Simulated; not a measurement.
## MnI2O6: exchange against the Hubbard U, a fit and a prediction

One exchange coupling of MnI2O6 was computed for several values of U. Fit a simple law to all rows but one, and predict the row left out.

Calculated with an electronic-structure code; PBEsol with U = 4 eV on Mn d; plane-wave spin-polarised DFT, collinear, default PAW files, exchange couplings from one run's states.

In doubt: couplings from runs with rigid moments are approximate, which bears on exchange couplings and what follows from them; warnings of the run leave room for a lower electronic state (in some of the runs), so energies may not be the lowest and differences between runs may mislead.

### Step 1. Set-up

The structure is monoclinic, space group P2_1 (No. 4). The conventional cell has a = 5.609 Å, b = 5.031 Å, c = 9.668 Å, α = 90.00°, β = 90.26°, γ = 90.00°. Nearest to Mn lie 6 O at 2.12 to 2.17 Å. Nearest to I lie 3 O at 1.82 to 1.83 Å. Nearest to I lie 3 O at 1.82 Å. Nearest to O lie 1 I at 1.82 Å and 1 Mn at 2.13 Å. O has 1 I at 1.82 Å and 1 Mn at 2.12 Å nearest. O has 1 I at 1.82 Å and 1 Mn at 2.17 Å nearest. Farther neighbours and most contacts between anions are not listed.

### Step 2. The reference run

The input, input.yaml:

```yaml
crystal:
  lattice:
    - [11.2187090008, 0.0, 0.0]
    - [5.6093545004, 5.03061573, 0.0]
    - [-0.044159676, 0.0, 9.6675834286]
  atoms:
    - { symbol: Mn, position: [0.27350203, 0.18668463, 0.24442733], spin: 4.2 }
    - { symbol: Mn, position: [0.77350203, 0.18668463, 0.24442733], spin: -4.2 }
    - { symbol: Mn, position: [0.78981334, 0.68668463, 0.75557267], spin: 4.2 }
    - { symbol: Mn, position: [0.28981334, 0.68668463, 0.75557267], spin: -4.2 }
    - { symbol: I, position: [0.99309146, 0.25197127, 0.43277133] }
    - { symbol: I, position: [0.49309146, 0.25197127, 0.43277133] }
    - { symbol: I, position: [0.00493727, 0.75197127, 0.56722867] }
    - { symbol: I, position: [0.50493727, 0.75197127, 0.56722867] }
    - { symbol: I, position: [0.249774085, 0.26744431, 0.89957738] }
    - { symbol: I, position: [0.749774085, 0.26744431, 0.89957738] }
    - { symbol: I, position: [0.732781605, 0.76744431, 0.10042262] }
    - { symbol: I, position: [0.232781605, 0.76744431, 0.10042262] }
    - { symbol: O, position: [0.12533175, 0.40169533, 0.06093501] }
    - { symbol: O, position: [0.62533175, 0.40169533, 0.06093501] }
    - { symbol: O, position: [0.72297292, 0.90169533, 0.93906499] }
    - { symbol: O, position: [0.22297292, 0.90169533, 0.93906499] }
    - { symbol: O, position: [0.937412645, 0.96181982, 0.42052995] }
    - { symbol: O, position: [0.437412645, 0.96181982, 0.42052995] }
    - { symbol: O, position: [0.850767535, 0.46181982, 0.57947005] }
    - { symbol: O, position: [0.350767535, 0.46181982, 0.57947005] }
    - { symbol: O, position: [0.044530015, 0.42134095, 0.37989888] }
    - { symbol: O, position: [0.544530015, 0.42134095, 0.37989888] }
    - { symbol: O, position: [0.784129035, 0.92134095, 0.62010112] }
    - { symbol: O, position: [0.284129035, 0.92134095, 0.62010112] }
    - { symbol: O, position: [0.79629314, 0.45305291, 0.89345834] }
    - { symbol: O, position: [0.29629314, 0.45305291, 0.89345834] }
    - { symbol: O, position: [0.00065395, 0.95305291, 0.10654166] }
    - { symbol: O, position: [0.50065395, 0.95305291, 0.10654166] }
    - { symbol: O, position: [0.06285109, 0.46878254, 0.77846877] }
    - { symbol: O, position: [0.56285109, 0.46878254, 0.77846877] }
    - { symbol: O, position: [0.71836637, 0.96878254, 0.22153123] }
    - { symbol: O, position: [0.21836637, 0.96878254, 0.22153123] }
    - { symbol: O, position: [0.813252895, 0.41195926, 0.3086252] }
    - { symbol: O, position: [0.313252895, 0.41195926, 0.3086252] }
    - { symbol: O, position: [0.024787845, 0.91195926, 0.6913748] }
    - { symbol: O, position: [0.524787845, 0.91195926, 0.6913748] }
magnetization:
  spin_polarized: true
kpoints:
  mp_grid: { grid: [3, 5, 3] }
  band_path:
    path:
      - [0.0, 0.0, 0.0]
      - [0.5, 0.0, 0.0]
      - [0.5, 0.5, 0.0]
      - [0.0, 0.0, 0.0]
      - [0.0, 0.0, 0.5]
      - [0.5, 0.5, 0.5]
      - [0.0, 0.5, 0.0]
    npoints: 11
hamiltonian:
  xc: pbesol
  hubbard:
    sites: [{ species: Mn, l: d, u_eff: 4.0, starting_ns: occupation_matrices }]
    projectors: ortho-atomic
scf:
  occupations: { method: fermi_dirac, width: 0.1 }
  lower_state_search: "off"
output:
  write_bands: true
  eigenstates:
    nscf_kmesh: { grid: [3, 6, 4] }
    top_band: c340
    exchange_couplings: { magnetic: [{ species: Mn }], moments: rigid }
checkpoint:
  read: ground.run
```

The run is started by

```
$ dft run input.yaml --threads 32 --pin off --max-ram 92160MiB --backend cuda --events-out ev --progress --plain --runs-dir out --max-vram 78GiB
```

Numbers of over 12 decimals in the logs are rounded to 6 here.

Log:

```text
[...]
k-point 22 ↓: bands = ["-72.7279", "-72.7273", "-67.7469", "-67.7463", "-41.6334", "-41.6330", "-41.6077", "-41.6070", "-41.5944", "-41.5939", "-40.7055", "-40.7032", "-40.7028", "-40.7019", "-40.7002", "-40.7001", "-40.6987", "-40.6974", "-40.5850", "-40.5844", "-40.5822", "-40.5821", "-40.5815", "-40.5812", "-40.5800", "-40.5792", "-40.5702", "-40.5692", "-40.5652", "-40.5645", "-40.5617", "-40.5611", "-40.5583", [...]
Occupation matrices written to <dir>
[key lines of the parts left out:]
SCF converged after 12 iterations
```

Elapsed: 43 s, on 1 × NVIDIA GB200 with 32 threads of Arm Neoverse V2, shared host; peak memory 7.1 GiB.

The state is antiferromagnetic, the couplings are taken by the formula for rigid moments, and E = −Σ J_ij e_i·e_j over ordered pairs of unit vectors. The series follows the Mn–Mn pairs at 6.14 Å that are the strongest in this run (other pairs at that distance have -0.381 to -0.379 meV and are not followed). The other runs read the same saved state with another U_eff and converge it again.

### Step 3. The series

| U (eV) | J (meV) | mean-field temperature (K) | largest moment (μB) | cheapest rotation on the mesh | gap |
| --- | --- | --- | --- | --- | --- |
| 0 | -1.26 | 49.7 | 4.01 | negative | open |
| 2.4 | ? | ? | ? | ? | ? |
| 4 | -0.4691 | 17.9 | 4.16 | negative | open |
| 5.6 | -0.3402 | 13.0 | 4.20 | negative | open |

The cheapest rotation is the lowest energy of a small turn of the moments; a negative one marks a state that is not the lowest by its couplings. Wanted: J at U = 2.4 eV.

### Step 4. The fit

As a first guess: antiferromagnetic exchange by virtual hops, direct or through an anion, goes as t²/(U + Δ) in its simplest form, with a hopping t and an offset Δ that U does not change. Then 1/|J| is a straight line in U: 1/|J| = a + b U.

| x = U | y = 1/\|J\| | x − x̄ | y − ȳ | fit |
| --- | --- | --- | --- | --- |
| 0 | 0.7937 | -3.20 | -1.16 | 0.7587 |
| 4 | 2.132 | 0.800 | 0.177 | 2.254 |
| 5.6 | 2.939 | 2.4 | 0.985 | 2.852 |

With x̄ = 3.200 and ȳ = 1.955, least squares gives b = Σ(x − x̄)(y − ȳ)/Σ(x − x̄)² = 0.3738 and a = ȳ − b x̄ = 0.7587. At x = 2.4 the line gives y = 1.656, so J = -0.604 meV.

### Step 5. What came out

| Item | Value |
| --- | --- |
| J predicted by the fit | -0.604 meV |
| J of the withheld run | -0.669 meV |
| mean-field temperature of the withheld run | 25.6 K |
| largest moment of the withheld run | 4.12 μB |
| its cheapest rotation and gap | negative, open |

What this shows: The fit predicts -0.604 meV, and the withheld run gave -0.669 meV: a miss of 9.7 %. The line holds the rows used within 6 % of J. No offset Δ is read from this fit. In 4 of the 4 runs the program gave no Tyablikov temperature (state not lowest). In every row the state is not the lowest by its own couplings, so another order may lie lower. Where the cheapest rotation is negative the state is not the lowest by its own couplings, or nearly so, and the mean-field temperature can be that of another order; the fit is made on J alone.

**Limits.** Couplings at rigid moments can miss size and sign. Temperatures are mean-field values for classical spins, which lie above the model's own transition. Against total energies, these couplings put the other orders at 0.24 meV («antiferro q=(1/2,0,0) +−−+», self-consistent 0.016), 0.27 meV («antiferro q=(1/2,0,0) +−+−», self-consistent 0.19), 1.6 meV («antiferro q=(0,0,1/2) +−−+», self-consistent 0.57) and 5.6 meV («ferro ++», self-consistent 3.6) a magnetic atom above «antiferro q=(1/2,1/2,0) +−+−» (free energies at a smearing of 0.1 eV; pairs out to 11.2 Å, the last 1 Å of which moves the sums by up to 0.28 meV; q in fractions of the reciprocal vectors of the smallest cell). The cell is a computed entry of a database, at its computed volume; whether it is the phase that this substance takes at low temperature was not checked, so the results belong to this structure alone. The program's own search for lower states was off in the run that this rests on.

[Logs and program files are shortened in this print: banners, set-up blocks, solver, clock and traceback lines can be left out without a mark of their own.]

[Logs are printed without paths, hosts, clocks, repeated set-up lines and the standing remarks that a program may print on its own settings, such as how far it seeks lower states.]

[Hosts, paths, dates, database ids (printed as entryN), source tags and the programs' standing remarks are cut or masked in the printed files.]

[Where a cell is said to come from a database of computed structures, the database is the Materials Project.]
